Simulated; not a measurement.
# LaGe2Pt2 (P4/nmm): lattice stability ahead of a resistivity run

The plan: relax LaGe2Pt2 (P4/nmm), check its phonons, and, if the lattice is stable, compute its Eliashberg function and ρ(T).

Main program and level: unnamed code; DFT PBEsol, scalar-relativistic, plane waves, PAW; PAW set soft_1.

**1. The starting structure**

It takes space group P4/nmm (No. 129, tetragonal). The conventional cell has a = 4.444 Å, b = 4.444 Å, c = 10.106 Å, α = 90.00°, β = 90.00°, γ = 90.00°. Nearest to La lie 8 Ge at 3.34 to 3.38 Å and 9 Pt at 3.38 to 3.73 Å. Nearest to Ge lie 4 Pt at 2.54 Å and 4 Ge at 3.14 Å and 4 La at 3.34 Å. Nearest to Ge lie 5 Pt at 2.49 to 2.59 Å and 4 La at 3.38 Å. Nearest to Pt lie 4 Ge at 2.59 Å and 4 Pt at 3.14 Å and 4 La at 3.39 Å. Pt has 5 Ge at 2.49 to 2.54 Å and 5 La at 3.38 to 3.73 Å nearest. Farther neighbours are not listed.

**2. Relaxation**

The structure is brought to rest under this functional.

File input.yaml:

```yaml
crystal:
  lattice:
    - [4.443867, 0.0, 0.0]
    - [0.0, 4.443867, 0.0]
    - [0.0, 0.0, 10.106451]
  atoms:
    - { symbol: La, position: [0.0, 0.5, 0.253579] }
    - { symbol: La, position: [0.5, 0.0, 0.746421] }
    - { symbol: Ge, position: [0.5, 0.5, 0.5] }
    - { symbol: Ge, position: [0.0, 0.0, 0.5] }
    - { symbol: Ge, position: [0.0, 0.5, 0.86862] }
    - { symbol: Ge, position: [0.5, 0.0, 0.13138] }
    - { symbol: Pt, position: [0.5, 0.5, 0.0] }
    - { symbol: Pt, position: [0.0, 0.0, 0.0] }
    - { symbol: Pt, position: [0.0, 0.5, 0.62227] }
    - { symbol: Pt, position: [0.5, 0.0, 0.37773] }
kpoints:
  mp_grid: { grid: [6, 6, 4] }
hamiltonian:
  xc: pbesol
  pseudopotentials: { kind: paw, paw: { folder: soft_1 }, xc_functional: pbe }
scf:
  occupations: { method: gaussian, width: 0.1 }
output:
  forces: true
  stress: true
  eigenvalues: true
relax:
  adjacent_minimum: "off"
  f_tol: 0.005
  max_steps: 80
  cell: { stress_tol: 0.05 }
```

Command:

```
$ dft run input.yaml --threads 8 --pin off --max-ram 20480MiB --backend cpu --events-out ev --progress --plain --runs-dir out
```

Numbers of over 12 decimals in the logs are rounded to 6 here.

The program printed:

```text
Engine: dft, x86_64-unknown-linux-gnu
Pseudopotentials: kind: paw
Pseudopotential: La, paw, valence charge 11, recommended cutoff 420 eV (normal), soft_1/La.paw
Pseudopotential: Ge, paw, valence charge 14, recommended cutoff 420 eV (normal), soft_1/Ge.paw
Pseudopotential: Pt, paw, valence charge 18, recommended cutoff 420 eV (normal), soft_1/Pt.paw
Functional definition: PBEsol
  exchange = pbesol_x
  correlation = pbesol_c
Crystal: 10 atoms, lattice volume = 199.582 Å³
Basis set: ecut = 420 eV, 3953 PW (Γ), exchange–correlation on 60×60×144 points (8 copies of the dense FFT grid, shifted against one another)
Bands: 90, of which v1, the nominal top of the filled ones, is band 75 counted from 1 (74 counted from 0)
Symmetry: 16 space group operations
Space group: P4/nmm (ITA 129), of the structure as read, at distance tolerance 5.8e-5 Å
k-points: 30 of 144
Non-local potential: La, projectors of the file, l = 0: 3, l = 1: 2, l = 2: 2, l = 3: 3
Non-local potential: Ge, projectors of the file, l = 0: 2, l = 1: 2, l = 2: 3, l = 3: 1
Non-local potential: Pt, projectors of the file, l = 0: 3, l = 1: 2, l = 2: 2, l = 3: 1
PAW form: soft (Blöchl's): semilocal exchange-correlation on the pseudo side does not see the compensation charge
PAW frozen core: La, regenerated for the run's functional, and the local potential with it (the file was generated under x = pbe(κ = 0.804, μ = 0.219515), c = pbe(β = 0.066725))
PAW frozen core: Ge, regenerated for the run's functional, and the local potential with it (the file was generated under x = pbe(κ = 0.804, μ = 0.219515), c = pbe(β = 0.066725))
PAW frozen core: Pt, regenerated for the run's functional, and the local potential with it (the file was generated under x = pbe(κ = 0.804, μ = 0.219515), c = pbe(β = 0.066725))
PAW one-centre angular grid: La, 590 points (default); XC on 64 Gauss nodes
PAW one-centre angular grid: Ge, 590 points (default); XC on 64 Gauss nodes
PAW one-centre angular grid: Pt, 590 points (default); XC on 64 Gauss nodes
Initial density: superposition of atomic densities (chi_scale 0.1, normalization cell, long waves kept (reshape's long-wave potential 0.16 eV rms))
Initial wavefunctions: pseudopotential atomic-orbital guess
Functional: x = pbesol(κ = 0.804, μ = 0.123457), c = pbesol(β = 0.046)
SCF iter   1: F=—  HF=-78916.915927 eV  |F-HF|=—  |Δ(HF+E_count)|=         —  Δρ=4.74e-1  dr2=1.00e3  ethr=3.10e-3  ⟨swp⟩=5.6  Hψ=8577  notcnv=0
preconditioner: auto → Kerker (q_TF=auto, 2.601 Å⁻¹)  [metal: Δε(μ)=0.005 eV  Ē_g=12.201 eV  σ=0.100 eV  W_gap=0.03  n_scr=56 (ndim 8)  ℏωp=28.1 eV  f_vac=0.000  D(μ)=58.77/eV (n_scr^D=1302)]
SCF iter   2: F=—  HF=-78895.893107 eV  |F-HF|=—  |Δ(HF+E_count)|=    2.10e1  Δρ=2.27e-1  dr2=2.01e2  ethr=3.10e-3  ⟨swp⟩=3.2  Hψ=6128  notcnv=0  defer=26
SCF iter   3: F=—  HF=-78891.524597 eV  |F-HF|=—  |Δ(HF+E_count)|=    4.37e0  Δρ=1.53e-1  dr2=8.18e1  ethr=3.10e-3  ⟨swp⟩=3.3  Hψ=4412  notcnv=0  defer=9
SCF iter   4: F=—  HF=-78890.094118 eV  |F-HF|=—  |Δ(HF+E_count)|=    1.43e0  Δρ=9.13e-2  dr2=3.01e1  ethr=3.10e-3  ⟨swp⟩=3.6  Hψ=5780  notcnv=0  defer=6
SCF iter   5: F=—  HF=-78888.841019 eV  |F-HF|=—  |Δ(HF+E_count)|=    1.25e0  Δρ=3.48e-2  dr2=3.14e0  ethr=3.10e-3  ⟨swp⟩=3.1  Hψ=3874  notcnv=0  defer=15
SCF iter   6: F=—  HF=-78888.470925 eV  |F-HF|=—  |Δ(HF+E_count)|=   3.70e-1  Δρ=1.90e-2  dr2=1.31e0  ethr=2.09e-3  ⟨swp⟩=4.0  Hψ=4564  notcnv=0  defer=37
SCF iter   7: F=—  HF=-78888.362963 eV  |F-HF|=—  |Δ(HF+E_count)|=   1.08e-1  Δρ=1.32e-2  dr2=5.39e-1  ethr=8.76e-4  ⟨swp⟩=3.5  Hψ=3525  notcnv=0  defer=102
SCF iter   8: F=—  HF=-78888.274980 eV  |F-HF|=—  |Δ(HF+E_count)|=   8.80e-2  Δρ=7.89e-3  dr2=1.58e-1  ethr=3.60e-4  ⟨swp⟩=4.0  Hψ=3578  notcnv=0  defer=105
SCF iter   9: F=—  HF=-78888.230149 eV  |F-HF|=—  |Δ(HF+E_count)|=   4.48e-2  Δρ=3.23e-3  dr2=2.66e-2  ethr=1.05e-4  ⟨swp⟩=3.9  Hψ=5184  notcnv=0  defer=166
SCF iter  10: F=—  HF=-78888.222074 eV  |F-HF|=—  |Δ(HF+E_count)|=   8.07e-3  Δρ=1.68e-3  dr2=1.44e-2  ethr=1.78e-5  ⟨swp⟩=4.1  Hψ=5257  notcnv=0  defer=196
SCF iter  11: F=—  HF=-78888.219979 eV  |F-HF|=—  |Δ(HF+E_count)|=   2.09e-3  Δρ=1.22e-3  dr2=6.66e-3  ethr=9.63e-6  ⟨swp⟩=1.9  Hψ=2720  notcnv=0  defer=194
SCF iter  12: F=—  HF=-78888.218716 eV  |F-HF|=—  |Δ(HF+E_count)|=   1.26e-3  Δρ=5.69e-4  dr2=1.18e-3  ethr=4.44e-6  ⟨swp⟩=2.2  Hψ=3839  notcnv=0  defer=194
SCF iter  13: F=—  HF=-78888.218390 eV  |F-HF|=—  |Δ(HF+E_count)|=   3.27e-4  Δρ=5.25e-5  dr2=4.31e-6  ethr=7.88e-7  ⟨swp⟩=2.0  Hψ=4510  notcnv=0  defer=192
SCF iter  14: F=—  HF=-78888.218361 eV  |F-HF|=—  |Δ(HF+E_count)|=   2.88e-5  Δρ=1.75e-5  dr2=7.99e-7  ethr=2.87e-9  ⟨swp⟩=2.6  Hψ=5023  notcnv=0  defer=199
SCF iter  15: F=—  HF=-78888.218360 eV  |F-HF|=—  |Δ(HF+E_count)|=   3.55e-7  Δρ=5.97e-6  dr2=1.21e-7  ethr=5.32e-10  ⟨swp⟩=2.6  Hψ=4452  notcnv=0  defer=199
SCF iter  16: F=-78888.218360 eV  HF=-78888.218360 eV  |F-HF|=8.63e-9  |Δ(HF+E_count)|=   1.48e-8  Δρ=1.58e-6  dr2=1.17e-8  ethr=6.67e-11  ⟨swp⟩=11.7  Hψ=14313  notcnv=0
SCF 1 converged in 16 iterations: F = -78888.218360 eV  dr2 = 1.17e-8
  greatest PAW one-centre occupation: 1.000 electrons in one spin orbital (limit 2), on the Pt atom at site 9 (counted from 0), in its partial waves of l = 0
relax step   1: F+E_penalty+E_count = -78888.21836037 eV  Δ(F+E_penalty+E_count) = +0.000e0 eV  max|allowed force component| = 3.917e-1 eV/Å  Δτ_max = 0.0000 Å  P = -5.972 GPa  Ω = 199.582 Å³  (16 SCF iters, dr2 threshold 1.00e-7 eV, accepted)
Crystal: 10 atoms, lattice volume = 183.451 Å³
Basis set: ecut = 420 eV, 3537 PW (Γ), exchange–correlation on 60×60×144 points (8 copies of the dense FFT grid, shifted against one another)
Initial density: handed on by an earlier stage of this run
Initial wavefunctions: those handed on with the density
iter 1 solved again at ethr=8.16e-4 eV; its pass at ethr=3.10e-3 eV (dr2=1.22e0 eV) is discarded
SCF iter   1: F=—  HF=-78888.464147 eV  |F-HF|=—  |Δ(HF+E_count)|=         —  Δρ=1.69e-2  dr2=1.24e0  ethr=8.16e-4  ⟨swp⟩=2.0  Hψ=12440  notcnv=0
preconditioner: auto → Kerker (q_TF=auto, 2.638 Å⁻¹)  [metal: Δε(μ)=0.014 eV  Ē_g=14.473 eV  σ=0.100 eV  W_gap=0.08  n_scr=56 (ndim 8)  ℏωp=29.3 eV  f_vac=0.000  D(μ)=7.76/eV (n_scr^D=56)]
SCF iter   2: F=—  HF=-78888.311056 eV  |F-HF|=—  |Δ(HF+E_count)|=   1.53e-1  Δρ=7.04e-3  dr2=2.38e-1  ethr=8.16e-4  ⟨swp⟩=2.4  Hψ=3301  notcnv=0
SCF iter   3: F=—  HF=-78888.273366 eV  |F-HF|=—  |Δ(HF+E_count)|=   3.77e-2  Δρ=2.06e-3  dr2=2.18e-2  ethr=1.58e-4  ⟨swp⟩=2.1  Hψ=3690  notcnv=0  defer=1
[...]
iter 1 solved again at ethr=1.75e-4 eV; its pass at ethr=3.10e-3 eV (dr2=2.62e-1 eV) is discarded
SCF iter   1: F=—  HF=-78888.456841 eV  |F-HF|=—  |Δ(HF+E_count)|=         —  Δρ=7.37e-3  dr2=2.67e-1  ethr=1.75e-4  ⟨swp⟩=1.1  Hψ=12315  notcnv=0
preconditioner: auto → Kerker (q_TF=auto, 2.620 Å⁻¹)  [metal: Δε(μ)=0.006 eV  Ē_g=14.616 eV  σ=0.100 eV  W_gap=0.03  n_scr=56 (ndim 8)  ℏωp=28.7 eV  f_vac=0.000  D(μ)=7.79/eV (n_scr^D=56)]
SCF iter   2: F=—  HF=-78888.414800 eV  |F-HF|=—  |Δ(HF+E_count)|=   4.20e-2  Δρ=2.87e-3  dr2=5.20e-2  ethr=1.75e-4  ⟨swp⟩=2.3  Hψ=3869  notcnv=0
SCF iter   3: F=—  HF=-78888.408188 eV  |F-HF|=—  |Δ(HF+E_count)|=   6.61e-3  Δρ=1.38e-3  dr2=1.47e-2  ethr=3.47e-5  ⟨swp⟩=2.0  Hψ=4110  notcnv=0
SCF iter   4: F=—  HF=-78888.405594 eV  |F-HF|=—  |Δ(HF+E_count)|=   2.59e-3  Δρ=3.82e-4  dr2=8.30e-4  ethr=9.83e-6  ⟨swp⟩=2.2  Hψ=3845  notcnv=0
SCF iter   5: F=—  HF=-78888.405426 eV  |F-HF|=—  |Δ(HF+E_count)|=   1.68e-4  Δρ=2.01e-4  dr2=1.08e-4  ethr=5.53e-7  ⟨swp⟩=2.2  Hψ=4489  notcnv=0
SCF iter   6: F=—  HF=-78888.405409 eV  |F-HF|=—  |Δ(HF+E_count)|=   1.72e-5  Δρ=4.85e-5  dr2=7.60e-6  ethr=7.23e-8  ⟨swp⟩=2.0  Hψ=4643  notcnv=0
SCF iter   7: F=—  HF=-78888.405408 eV  |F-HF|=—  |Δ(HF+E_count)|=   8.83e-7  Δρ=2.76e-5  dr2=3.44e-6  ethr=6.67e-10  ⟨swp⟩=8.2  Hψ=13068  notcnv=0
SCF iter   8: F=-78888.405407 eV  HF=-78888.405407 eV  |F-HF|=1.77e-7  |Δ(HF+E_count)|=   7.27e-7  Δρ=8.12e-6  dr2=2.78e-7  ethr=6.67e-10  ⟨swp⟩=3.0  Hψ=10513  notcnv=0
SCF 3 converged in 8 iterations: F = -78888.405407 eV  dr2 = 2.78e-7
relax step   3: F+E_penalty+E_count = -78888.40540712 eV  Δ(F+E_penalty+E_count) = -1.373e-1 eV  max|allowed force component| = 4.963e-2 eV/Å  Δτ_max = 0.0296 Å  P = -0.544 GPa  Ω = 191.258 Å³  energy of the carried Pulay correction = +2.416e-3 eV  (8 SCF iters, dr2 threshold 1.00e-6 eV, accepted)
[...]
relax step   4: F+E_penalty+E_count = -78888.40673765 eV  Δ(F+E_penalty+E_count) = -1.331e-3 eV  max|allowed force component| = 2.748e-2 eV/Å  Δτ_max = 0.0076 Å  P = -0.102 GPa  Ω = 190.694 Å³  energy of the carried Pulay correction = +2.583e-3 eV  (6 SCF iters, dr2 threshold 7.83e-7 eV, accepted)
[...]
relax step   5: F+E_penalty+E_count = -78888.40714542 eV  Δ(F+E_penalty+E_count) = -4.078e-4 eV  max|allowed force component| = 1.820e-3 eV/Å  Δτ_max = 0.0058 Å  P = -0.006 GPa  Ω = 190.556 Å³  energy of the carried Pulay correction = +2.624e-3 eV  (7 SCF iters, dr2 threshold 4.72e-8 eV, accepted)
Initial wavefunctions: pseudopotential atomic-orbital guess (no wavefunctions were taken with the density)
iter 1 solved again at ethr=9.51e-8 eV; its pass at ethr=3.10e-3 eV (dr2=1.43e-4 eV) is discarded
SCF iter   1: F=—  HF=-78888.404365 eV  |F-HF|=—  |Δ(HF+E_count)|=         —  Δρ=8.50e-5  dr2=2.49e-6  ethr=9.51e-8  ⟨swp⟩=4.0  Hψ=18134  notcnv=0
preconditioner: auto → Kerker (q_TF=auto, 2.622 Å⁻¹)  [metal: Δε(μ)=0.036 eV  Ē_g=14.515 eV  σ=0.100 eV  W_gap=0.20  n_scr=56 (ndim 8)  ℏωp=28.7 eV  f_vac=0.000  D(μ)=7.19/eV (n_scr^D=56)]
SCF iter   2: F=—  HF=-78888.404345 eV  |F-HF|=—  |Δ(HF+E_count)|=   2.01e-5  Δρ=4.62e-5  dr2=8.19e-7  ethr=1.66e-9  ⟨swp⟩=2.1  Hψ=4385  notcnv=0
SCF iter   3: F=—  HF=-78888.404345 eV  |F-HF|=—  |Δ(HF+E_count)|=   2.79e-7  Δρ=1.16e-5  dr2=5.88e-8  ethr=5.46e-10  ⟨swp⟩=2.1  Hψ=4305  notcnv=0
SCF iter   4: F=—  HF=-78888.404345 eV  |F-HF|=—  |Δ(HF+E_count)|=   6.34e-9  Δρ=1.80e-6  dr2=9.11e-9  ethr=3.92e-11  ⟨swp⟩=2.0  Hψ=4938  notcnv=0
SCF iter   5: F=—  HF=-78888.404345 eV  |F-HF|=—  |Δ(HF+E_count)|=   1.41e-9  Δρ=6.85e-7  dr2=1.67e-9  ethr=6.08e-12  ⟨swp⟩=2.0  Hψ=4535  notcnv=0
SCF iter   6: F=—  HF=-78888.404345 eV  |F-HF|=—  |Δ(HF+E_count)|=  1.46e-11  Δρ=1.76e-7  dr2=3.13e-10  ethr=1.12e-12  ⟨swp⟩=2.0  Hψ=4832  notcnv=0
SCF iter   7: F=-78888.404345 eV  HF=-78888.404345 eV  |F-HF|=2.91e-11  |Δ(HF+E_count)|=  2.91e-11  Δρ=1.14e-7  dr2=3.46e-11  ethr=1.00e-12  ⟨swp⟩=5.1  Hψ=10488  notcnv=0
SCF 6 converged in 7 iterations: F = -78888.404345 eV  dr2 = 3.46e-11
relax step   6: F+E_penalty+E_count = -78888.40434533 eV  Δ(F+E_penalty+E_count) = +2.800e-3 eV  max|allowed force component| = 2.087e-3 eV/Å  Δτ_max = 0.0000 Å  P = -0.000 GPa  Ω = 190.556 Å³  stress off target by 1.57e-3 GPa  SCF on the basis re-selected at this cell (its energy is not comparable with the rows above)  (7 SCF iters)
basis re-selected at this cell: Δ(F+E_penalty+E_count) = +2.800e-3 eV, ΔP = +0.005 GPa vs the last step (what re-selecting the basis moved, of the pressure what is left beyond the Pulay correction that the steps carried, after the strain that the cell walked since its last selection, with what the two solves' SCF thresholds leave and, on support functions, any second-order correction that the steps lacked; it is no m [...]
SCF converged after 7 iterations
Free energy (F): -78888.404345 eV
Harris-Foulkes:  -78888.404345 eV  (|F-HF|=2.91e-11)
Internal energy: -78888.368376 eV  (E = F + TS)
E sigma→0 (E₀):  -78888.386361 eV
Entropy (-TS):   -0.035969 eV (-3.597 meV/atom)
Fermi energy:    16.058760 eV
--- Per-component energies (eV) ---
  E_band       = -1223.765561
  E_kinetic    = 3141.135569
  E_local      = -17024.309758  (includes V_loc(G=0)·N_el)
  E_nonlocal   = 1886.441657
  E_hartree    = 7512.423605
  E_xc         = -1499.474853
  E_vxc        = -1643.571498  (∫ρ·V_xc dr)
  E_paw        = -55937.662908  (= ΣΔE_a)
  E_vpaw       = -2608.313052  (= ΣTr[D̂ρ^β])
  E_aug_tail   = 0.004466  (compensation charges beyond the density's cutoff)
  E_ewald      = -16972.084103
  E_core_change = 5.157948  (= ΣΔE_core)
  E_smearing   = -0.035969  (= −TS)
  E_closure    = 0.000000  (closes the sum)
  Σ components = -78888.404345   (vs F -78888.404345, Δ=0.00e0)
--- Forces (eV/Å), atoms counted from 1 ---
  atom   1  La     0.00000000     0.00000000    -0.00003564
  atom   2  La     0.00000000     0.00000000     0.00003564
  atom   3  Ge     0.00000000     0.00000000     0.00000000
  atom   4  Ge     0.00000000     0.00000000     0.00000000
  atom   5  Ge     0.00000000     0.00000000     0.00160525
  atom   6  Ge     0.00000000     0.00000000    -0.00160525
  atom   7  Pt     0.00000000     0.00000000     0.00000000
  atom   8  Pt     0.00000000     0.00000000    -0.00000000
  atom   9  Pt     0.00000000     0.00000000     0.00208689
  atom  10  Pt     0.00000000     0.00000000    -0.00208689
  max |Σ_I F_I| component: 1.73e-18 eV/Å
--- Stress (GPa, compression-positive) ---
        0.000236       0.000000       0.000000
        0.000000       0.000236       0.000000
        0.000000       0.000000      -0.001573
  P = ⅓ Tr σ = -0.0004 GPa (-0.004 kbar)
--- Band table (eV; the first three rows and the last of 30) ---
  k-point 0: bands = [... 71 lower, 15.1366, 15.1366, 15.8281, 16.4743, 16.9765, 17.5019, 17.5019, 17.8670, ... 11 higher]
  k-point 1: bands = [... 71 lower, 15.0473, 15.0473, 15.7701, 16.5011, 16.9619, 17.3086, 17.6676, 17.6676, ... 11 higher]
  k-point 2: bands = [... 71 lower, 15.0279, 15.6633, 15.7129, 16.4570, 16.5264, 16.9463, 17.8717, 17.9309, ... 11 higher]
  k-point 29: bands = [... 71 lower, 14.1076, 14.3540, 14.3540, 14.9277, 14.9277, 15.4817, 15.4817, 18.1484, ... 11 higher]
--- Relaxed structure (5 steps of the walk, 5 accepted, 1 SCFs on fresh bases) ---
  F+E_penalty+E_count = -78888.40434533 eV   max|allowed force component| = 2.087e-3 eV/Å   (the final SCF, on the basis selected at the relaxed cell)
  cell:  # Å, volume = 190.5563 Å³
    - [4.375723, 0, 0.0]
    - [0, 4.375723, 0.0]
    - [0.0, 0.0, 9.952304]
  atoms:
    - { symbol: La, position: [0, 0.5, 0.252434] }
    - { symbol: La, position: [0.5, 0, 0.747566] }
    - { symbol: Ge, position: [0.5, 0.5, 0.5] }
    - { symbol: Ge, position: [0, 0, 0.5] }
    - { symbol: Ge, position: [0, 0.5, 0.870775] }
    - { symbol: Ge, position: [0.5, 0, 0.129225] }
    - { symbol: Pt, position: [0.5, 0.5, 0] }
    - { symbol: Pt, position: [0, 0, 0] }
    - { symbol: Pt, position: [0, 0.5, 0.623330] }
    - { symbol: Pt, position: [0.5, 0, 0.376670] }
```

Elapsed: 36 s, on 8 threads of Intel Xeon Platinum 8223CL at 3.00GHz (Skylake/Cascade Lake), shared host; peak memory 1.4 GiB; 4.4 min of CPU time.

Relaxation path:

```tsv
step	energy less that of the first step (eV)	largest force component (eV/Å)	pressure (GPa)	volume (Å³)
1	0.0000	0.3917	-5.97	199.58
2	-0.0497	0.3265	6.08	183.45
3	-0.1870	0.0496	-0.54	191.26
4	-0.1884	0.0275	-0.10	190.69
5	-0.1888	0.0018	-0.01	190.56
6*	-0.1860	0.0021	0.00	190.56
```

Relaxation steps marked * repeat the geometry before them on a plane-wave basis chosen anew for their cell, so energy and pressure can jump there.

Forces are held to the 16 operations that the run works with; a distortion that breaks them can't arise in this run.

```tsv
conventional cell, symmetrised	before	after	change
a (Å)	4.444	4.376	-1.5 %
b (Å)	4.444	4.376	-1.5 %
c (Å)	10.106	9.952	-1.5 %
volume (Å³/atom)	19.96	19.06	-4.5 %
```

The atoms that moved most (Å, as changes of fractional coordinates times the final cell):

```tsv
atom	dx	dy	dz	length
Ge5	0.000	0.000	0.021	0.021
Ge6	0.000	0.000	-0.021	0.021
La1	0.000	0.000	-0.011	0.011
La2	0.000	0.000	0.011	0.011
Pt9	0.000	0.000	0.011	0.011
Pt10	0.000	0.000	-0.011	0.011
```

This step gave:

```yaml
pressure: -3.67e-4 GPa
volume_per_atom: 19.06 Å³/atom
metallic_on_mesh: yes
gap_on_the_k_mesh: 0 eV
```

The largest force is now 0.0021 eV/Å and the largest stress component 0.0016 GPa.

**3. Tight relaxation**

Residual forces and stress shift phonon frequencies, so the cell is relaxed again, with tight thresholds and the mesh and smearing of this input.

File input.yaml:

```yaml
crystal:
  lattice:
    - [4.3757232069, 0.0, 0.0]
    - [0.0, 4.3757232069, 0.0]
    - [0.0, 0.0, 9.9523035586]
  atoms:
    - { symbol: La, position: [0.0, 0.5, 0.2524337021] }
    - { symbol: La, position: [0.5, 0.0, 0.7475662979] }
    - { symbol: Ge, position: [0.5, 0.5, 0.5] }
    - { symbol: Ge, position: [0.0, 0.0, 0.5] }
    - { symbol: Ge, position: [0.0, 0.5, 0.870774836] }
    - { symbol: Ge, position: [0.5, 0.0, 0.129225164] }
    - { symbol: Pt, position: [0.5, 0.5, 0.0] }
    - { symbol: Pt, position: [0.0, 0.0, 0.0] }
    - { symbol: Pt, position: [0.0, 0.5, 0.6233298785] }
    - { symbol: Pt, position: [0.5, 0.0, 0.3766701215] }
kpoints:
  mp_grid: { grid: [6, 6, 3] }
hamiltonian:
  xc: pbesol
  pseudopotentials: { kind: paw, paw: { folder: soft_1 }, xc_functional: pbe }
scf:
  occupations: { method: methfessel_paxton, width: 0.2 }
output:
  forces: true
  stress: true
  eigenvalues: true
relax:
  adjacent_minimum: "off"
  f_tol: 0.001
  max_steps: 60
  cell: { stress_tol: 0.01 }
```

The program printed:

```text
[the first part of the log is left out]
  atom   6  Ge    -0.00000000     0.00000000    -0.00063506
  atom   7  Pt     0.00000000     0.00000000     0.00000000
  atom   8  Pt    -0.00000000     0.00000000    -0.00000000
  atom   9  Pt     0.00000000     0.00000000    -0.00022670
  atom  10  Pt    -0.00000000     0.00000000     0.00022670
  max |Σ_I F_I| component: 2.08e-16 eV/Å
--- Stress (GPa, compression-positive) ---
       -0.000466       0.000000       0.000000
        0.000000      -0.000466      -0.000000
[...]
cell:  # Å, volume = 190.6204 Å³
    - [4.381451, 0, 0.0]
    - [0, 4.381451, 0.0]
    - [0.0, 0.0, 9.929641]
  atoms:
    - { symbol: La, position: [0, 0.500000, 0.252782] }
    - { symbol: La, position: [0.500000, 0, 0.747218] }
    - { symbol: Ge, position: [0.500000, 0.500000, 0.5] }
    - { symbol: Ge, position: [0, 0, 0.5] }
    - { symbol: Ge, position: [0, 0.500000, 0.871314] }
    - { symbol: Ge, position: [0.500000, 0, 0.128686] }
    - { symbol: Pt, position: [0.500000, 0.500000, 0] }
    - { symbol: Pt, position: [0, 0, 0] }
    - { symbol: Pt, position: [0, 0.500000, 0.623397] }
    - { symbol: Pt, position: [0.500000, 0, 0.376603] }
[key lines of the parts left out:]
P = ⅓ Tr σ = -0.0010 GPa (-0.010 kbar)
```

It took 21 s on 8 threads; peak memory 1.3 GiB.

Relaxation path:

```tsv
step	energy less that of the first step (eV)	largest force component (eV/Å)	pressure (GPa)	volume (Å³)
1	0.0000	0.0386	0.02	190.56
2	-0.0006	0.0058	-0.04	190.67
3	-0.0006	0.0019	0.01	190.61
4	-0.0006	0.0006	0.00	190.62
5	-0.0007	0.0006	0.00	190.62
```

The log counts 1 steps on a newly chosen plane-wave basis, not all of them marked here; energy and pressure can jump at such steps.

```tsv
conventional cell, symmetrised	before	after	change
a (Å)	4.376	4.381	+0.1 %
b (Å)	4.376	4.381	+0.1 %
c (Å)	9.952	9.930	-0.2 %
volume (Å³/atom)	19.06	19.06	+0.0 %
```

Numbers from this step:

| Item | Value |
| --- | --- |
| pressure | -0.001029 GPa |

The largest force is now 6.4e-4 eV/Å and the largest stress component 0.0022 GPa, small enough for phonons.

(Continued in part 2 of 2.)

[Logs are printed without paths, hosts, clocks, repeated set-up lines and the standing remarks that a program may print on its own settings, such as how far it seeks lower states.]

[Hosts, paths, dates, database ids (printed as entryN), source tags and the programs' standing remarks are cut or masked in the printed files.]
